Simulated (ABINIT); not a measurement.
# BP (P6_3mc): G0W0 with ABINIT, start to end, part 3 of 3

Aim: the G0W0 gap of BP (P6_3mc) on LDA, step by step.

ABINIT 10.8.3; LDA and many-body steps on it, plane waves. Known limits of the many-body steps: not at the basis limit; coarse k mesh.

So far. Step 3 (Bands along the symmetry lines): The gap is 0.925 eV, as in the run before at this level. Step 4 (Empty states on the mesh, 3×3×2 mesh, 38 bands): On this mesh the gap is 0.925 eV.

## Step 5: Screening, 3×3×2 mesh, 34 bands, screening to 87.1 eV

The RPA dielectric matrix is built and inverted for each q.

This step: RPA screening on LDA, plane waves, norm-conserving pseudopotentials.

Contents of run.abi:

```
acell 3*1.0 Angstrom
rprim 
  3.188315636131 0.000000000018 0.000000000000
  -1.594157818081 2.761162336164 0.000000000000
  0.000000000000 0.000000000000 5.290073530000
ntypat 2
znucl 5 15
natom 4
typat 1 1 2 2
xred 
  0.666666666667 0.333333333333 0.500407340000
  0.333333333333 0.666666666667 0.000407340000
  0.666666666667 0.333333333333 0.874592660000
  0.333333333333 0.666666666667 0.374592660000
pp_dirpath "pseudos"
pseudos "B.upf, P.upf"
ecut 34
ngkpt 3 3 2
nshiftk 1
shiftk 0 0 0
kptopt 1
chksymbreak 0
istwfk *1
occopt 1
irdwfk 1
optdriver 3
nband 34
ecuteps 3.2
inclvkb 2
awtr 1
symchi 1
indata_prefix "in"
outdata_prefix "out"
tmpdata_prefix "tmp"
```

Command:

```bash
> OMP_NUM_THREADS=1 mpirun -n 4 abinit run.abi > log
```

Numbers of over 12 decimals in the logs are rounded to 6 here.

Log:

```text
.Version 10.8.3 of ABINIT. v10.8.2 released Aug 2026.

 Symmetries : space group P6_3 m c (#186); Bravais hP (primitive hexag.)
[... echo of the input left out ...]
== DATASET  1 ==================================================================
-   mpi_nproc: 4, omp_nthreads: 1 (-1 if OMP is not activated)

--- !DatasetInfo
iteration_state: {dtset: 1, }
dimensions: {natom: 4, nkpt: 6, mband: 34, nsppol: 1, nspinor: 1, nspden: 1, mpw: 2994, }
cutoff_energies: {ecut:  34.0, pawecutdg:  -1.0, }
electrons: {nelect:   1.60000000E+01, charge:   0.00000000E+00, occopt:   1.00000000E+00, tsmear:   1.00000000E-02, }

 SCREENING: Calculation of the susceptibility and dielectric matrices

 Based on a program developped by R.W. Godby, V. Olevano, G. Onida, and L. Reining.
 Incorporated in ABINIT by V. Olevano, G.-M. Rignanese, and M. Torrent.
.Using double precision arithmetic ; gwpc =  8

[... cell and pseudopotentials left out ...]
--------------------------------------------------------------------------------

 ==== K-mesh for the wavefunctions ====
 Number of points in the irreducible wedge :     6
[... list of points left out ...]
 Together with 12 symmetry operations and time-reversal symmetry
 yields    18 points in the full Brillouin Zone.

 ==== Q-mesh for the screening function ====
 Number of points in the irreducible wedge :     6
[... list of points left out ...]
 Together with 12 symmetry operations and time-reversal symmetry
 yields    18 points in the full Brillouin Zone.

 setmesh: FFT mesh size selected  =    18x   18x   36
          total number of points  =        11664

 vcoul_init : cutoff-mode = AUXILIARY_FUNCTION
 q-points for optical limit:   1
     1)      0.000010    0.000020    0.000030

- screening: taking advantage of time-reversal symmetry
- Maximum band index for partially occupied states nbvw = 8
- Remaining bands to be divided among processors   nbcw = 26
- Number of bands treated by each node ~6

 Number of electrons calculated from density =   16.0000; Expected =   16.0000
 average of density, n =  0.050911
 r_s =    1.6738
 omega_plasma =   21.7651 [eV]

 calculating chi0 at frequencies [eV] :
  1    0.000000E+00    0.000000E+00
  2    0.000000E+00    2.176506E+01

--------------------------------------------------------------------------------
  q-point number  1        q = ( 0.000000, 0.000000, 0.000000) [r.l.u.]
--------------------------------------------------------------------------------
[... chi0 elements left out ...]
 For q-point:  0.000010 0.000020 0.000030
  dielectric constant =  12.9549
  dielectric constant without local fields =  14.2754

  Average fulfillment of the sum rule on Im[epsilon] for q-point    1 :     52.80  [%]
[... wings left out ...]
  q-point number  2        q = ( 0.333333, 0.000000, 0.000000) [r.l.u.]
--------------------------------------------------------------------------------
[... chi0 elements left out ...]
  Average fulfillment of the sum rule on Im[epsilon] for q-point    2 :     64.25  [%]

 [... 4 further q-points ...]
```

The job ended after 2.8 s (4 MPI ranks of Arm Neoverse V2, shared host; peak memory 0.1 GiB; 11 s of CPU time).

Numbers from this step:

```
ε∞ with local fields, on this mesh, along the program's q direction : 12.95
the same without local fields                                       : 14.28
plasma frequency                                                    : 21.77 eV
plane waves in the screening matrix                                 : 99
```

Local fields lower ε∞ by 9 %. On a Γ-centred mesh this coarse the value itself is usually too large, while a short band sum pulls it down.

## Step 6: Self-energy, 3×3×2 mesh, 34 bands, screening to 87.1 eV

The self-energy is evaluated for the states that the input lists, and the levels follow from it, in one-shot runs by the linearised quasiparticle equation.

This step: G0W0 on LDA, plane waves, norm-conserving pseudopotentials.

Changes to run.abi since step 5:

```diff
@@ -25,8 +25,17 @@
 irdwfk 1
-optdriver 3
+optdriver 4
 nband 34
+gwcalctyp 0
+ecutsigx 34
+symsigma 1
+nkptgw 2
+kptgw 
+  0.0000000000 0.0000000000 0.0000000000
+  0.3333333333 0.3333333333 0.0000000000
+bdgw 
+  7 10
+  6 11
 ecuteps 3.2
-inclvkb 2
-awtr 1
-symchi 1
+irdscr 1
+ppmodel 1
 indata_prefix "in"
```

Log:

```text
.Version 10.8.3 of ABINIT. v10.8.2 released Aug 2026.

 Symmetries : space group P6_3 m c (#186); Bravais hP (primitive hexag.)
[... echo of the input left out ...]
== DATASET  1 ==================================================================
-   mpi_nproc: 4, omp_nthreads: 1 (-1 if OMP is not activated)

--- !DatasetInfo
iteration_state: {dtset: 1, }
dimensions: {natom: 4, nkpt: 6, mband: 34, nsppol: 1, nspinor: 1, nspden: 1, mpw: 2994, }
cutoff_energies: {ecut:  34.0, pawecutdg:  -1.0, }
electrons: {nelect:   1.60000000E+01, charge:   0.00000000E+00, occopt:   1.00000000E+00, tsmear:   1.00000000E-02, }

 SIGMA: Calculation of the GW corrections

 Based on a program developped by R.W. Godby, V. Olevano, G. Onida, and L. Reining.
 Incorporated in ABINIT by V. Olevano, G.-M. Rignanese, and M. Torrent.
.Using double precision arithmetic ; gwpc =  8

[... cell and pseudopotentials left out ...]
--------------------------------------------------------------------------------

 ==== K-mesh for the wavefunctions ====
 Number of points in the irreducible wedge :     6
[... list of points left out ...]
 Together with 12 symmetry operations and time-reversal symmetry
 yields    18 points in the full Brillouin Zone.

 ==== Q-mesh for screening function ====
 Number of points in the irreducible wedge :     6
[... list of points left out ...]
 Together with 12 symmetry operations and time-reversal symmetry
 yields    18 points in the full Brillouin Zone.

 vcoul_init : cutoff-mode = AUXILIARY_FUNCTION
 q-points for optical limit:   1
     1)      0.000010    0.000020    0.000030
 setmesh: FFT mesh size selected  =    27x   27x   54
          total number of points  =        39366

 Number of electrons calculated from density =   16.0000; Expected =   16.0000
 average of density, n =  0.050911
 r_s =    1.6738
 omega_plasma =   21.7651 [eV]

 === KS Band Gaps ===
  >>>> For spin  1
   Minimum direct gap =   2.7295 [eV], located at k-point      :   0.0000  0.0000  0.0000
   Fundamental gap    =   0.9250 [eV], Top of valence bands at :   0.0000  0.0000  0.0000
                                       Bottom of conduction at :   0.3333  0.3333  0.0000
 SIGMA fundamental parameters:
 PLASMON POLE MODEL  1
 number of plane-waves for SigmaX                 2973
 number of plane-waves for SigmaC and W             99
 number of plane-waves for wavefunctions          2973
 number of bands                                    34
 number of independent spin polarizations            1
 number of spinorial components                      1
 number of k-points in IBZ                           6
 number of q-points in IBZ                           6
 number of symmetry operations                      12
 number of k-points in BZ                           18
 number of q-points in BZ                           18
 number of frequencies for dSigma/dE                 9
 frequency step for dSigma/dE [eV]                0.25
 number of omega for Sigma on real axis              0
 max omega for Sigma on real axis  [eV]           0.00
 zcut for avoiding poles [eV]                     0.10

 EPSILON^-1 parameters (SCR file):
 dimension of the eps^-1 matrix on file             99
 dimension of the eps^-1 matrix used                99
 number of plane-waves for wavefunctions          2973
 number of bands                                    34
 number of q-points in IBZ                           6
 number of frequencies                               2
 number of real frequencies                          1
 number of imag frequencies                          1

 matrix elements of self-energy operator (all in [eV])

 Perturbative Calculation

--- !SelfEnergy_ee
iteration_state: {dtset: 1, }
kpoint     : [   0.000,    0.000,    0.000, ]
spin       : 1
KS_gap     :    2.730
QP_gap     :    3.553
Delta_QP_KS:    0.824
data: !SigmaeeData |
     Band     E0 <VxcDFT>   SigX SigC(E0)      Z dSigC/dE  Sig(E)    E-E0       E
        7   7.603 -13.385 -15.355   2.350   0.801  -0.248 -13.080   0.305   7.908
        8   7.603 -13.385 -15.355   2.350   0.801  -0.248 -13.080   0.305   7.908
        9  10.332 -11.841  -6.800  -3.639   0.805  -0.242 -10.712   1.128  11.461
       10  10.332 -11.841  -6.800  -3.639   0.805  -0.242 -10.712   1.128  11.461

--- !SelfEnergy_ee
iteration_state: {dtset: 1, }
kpoint     : [   0.333,    0.333,    0.000, ]
spin       : 1
KS_gap     :    5.738
QP_gap     :    6.682
Delta_QP_KS:    0.943
data: !SigmaeeData |
     Band     E0 <VxcDFT>   SigX SigC(E0)      Z dSigC/dE  Sig(E)    E-E0       E
        6   2.580 -12.132 -15.354   3.277   0.780  -0.281 -12.089   0.043   2.623
        7   2.580 -12.132 -15.354   3.277   0.780  -0.281 -12.089   0.043   2.623
        8   2.790 -12.129 -15.324   3.221   0.783  -0.277 -12.109   0.021   2.810
        9   8.528 -10.277  -5.701  -3.403   0.821  -0.218  -9.313   0.964   9.492
       10  14.875 -12.471  -5.829  -4.808   0.783  -0.277 -11.035   1.437  16.312
       11  14.875 -12.471  -5.829  -4.808   0.783  -0.277 -11.035   1.437  16.312

== END DATASET(S) ==============================================================
================================================================================

 -outvars: echo values of variables after computation  --------
           etotal      0.0000000000E+00
            nband          34
             nkpt           6
          spgroup         186
 [... the other variables as echoed above ...]

 Calculation completed.
```

It took 2.2 s on 4 MPI ranks; peak memory 0.1 GiB; 8.5 s of CPU time.

This step gave:

* G0W0 gap on the points computed: 1.584 eV
* starting gap on the mesh: 0.9249 eV
* k of the valence top: 0, 0, 0
* k of the conduction bottom: 0.3333, 0.3333, 0
* Z at the valence top: 0.801
* Z at the conduction bottom: 0.821
* least direct G0W0 gap on the computed points: 3.553 eV

The gap on the mesh goes from 0.92 eV to 1.58 eV, a correction of +0.66 eV.

Limits: finite bands, cutoff and mesh; coarse k mesh. v1 is the top filled band, c1 the lowest empty one. Levels before and after the correction, in eV, zero at the valence-band top of each column:

|  | conduction bottom | valence top |
| --- | --- | --- |
| Kohn-Sham | 0.92 | 0.00 |
| G0W0 | 1.58 | 0.00 |

|  | level | energy (eV) |
| --- | --- | --- |
| Kohn-Sham | Γ v2-v1 | 0.000 |
| Kohn-Sham | Γ c1-c2 | 2.730 |
| Kohn-Sham | (0.333 0.333 0) v3-v2 | -5.023 |
| Kohn-Sham | (0.333 0.333 0) v1 | -4.813 |
| Kohn-Sham | (0.333 0.333 0) c1 | 0.925 |
| Kohn-Sham | (0.333 0.333 0) c2-c3 | 7.272 |
| G0W0 | Γ v2-v1 | 0.000 |
| G0W0 | Γ c1-c2 | 3.553 |
| G0W0 | (0.333 0.333 0) v3-v2 | -5.285 |
| G0W0 | (0.333 0.333 0) v1 | -5.098 |
| G0W0 | (0.333 0.333 0) c1 | 1.584 |
| G0W0 | (0.333 0.333 0) c2-c3 | 8.404 |

## Step 7: Where the time went

Times are wall times on 4 MPI ranks of Arm Neoverse V2, shared host, good to a factor of about two.

| step | time | share | memory (GiB) |
| --- | --- | --- | --- |
| ground state | 6 s | 23 % | 0.28 |
| bands along the symmetry lines | 9.8 s | 38 % | 0.29 |
| empty states on the mesh | 4.9 s | 19 % | 0.25 |
| screening | 2.8 s | 11 % | 0.1 |
| self-energy | 2.2 s | 9 % | 0.1 |

## Step 8: What came out

```json
{
 "LDA gap": "0.92 eV, indirect",
 "G0W0 gap on the mesh": "1.58 eV",
 "GW settings": "3×3×2 mesh, 34 bands, screening to 87.1 eV, Godby-Needs plasmon pole",
 "known limits": "not at the basis limit; coarse k mesh"
}
```

**Reading.** G0W0 moves the gap on the mesh from 0.92 eV to 1.58 eV (+0.66 eV), with Z of 0.80 and 0.82 at the edges. Local fields lower the RPA ε∞ on this mesh from 14.28 to 12.95; a Γ-centred mesh this coarse tends to raise both, most where the direct gap is narrow, while a short band sum lowers them. Only 2 of the mesh's irreducible points were corrected, so a valley elsewhere could overtake. The dearest step here is «bands along the symmetry lines». Bands and cutoff are finite, so the gap is not at the basis limit. The miss can reach some tenths of an eV and take either sign; the mesh is an error of its own. In the G0W0 run levels were corrected at 2 k points alone, so a gap called «on the mesh» is the least over those, and an edge elsewhere would be missed. The 3×3×2 mesh is coarse for this cell, which bears on the long-range parts of exchange and screening.

[Paths, hosts, dates, memory and timing lines, banners, echoed tables and standing remarks are left out of the program output.]

[Logs are printed without paths, hosts, clocks, repeated set-up lines and the standing remarks that a program may print on its own settings, such as how far it seeks lower states.]

[Runs of the session that timed out or met a known fault of the program may be left out.]

[Hosts, paths, dates, database ids (printed as entryN), source tags and the programs' standing remarks are cut or masked in the printed files.]

[G0W0 gaps are taken among the corrected bands and points alone; a level outside them can change the order at an edge.]

[Where the unnamed code stands beside ABINIT at settings called matched, ABINIT's density can come from a denser mesh and the files from another edition; pairs whose starting gaps differed by over 0.03 eV were left out, so agreement reads better than it is.]
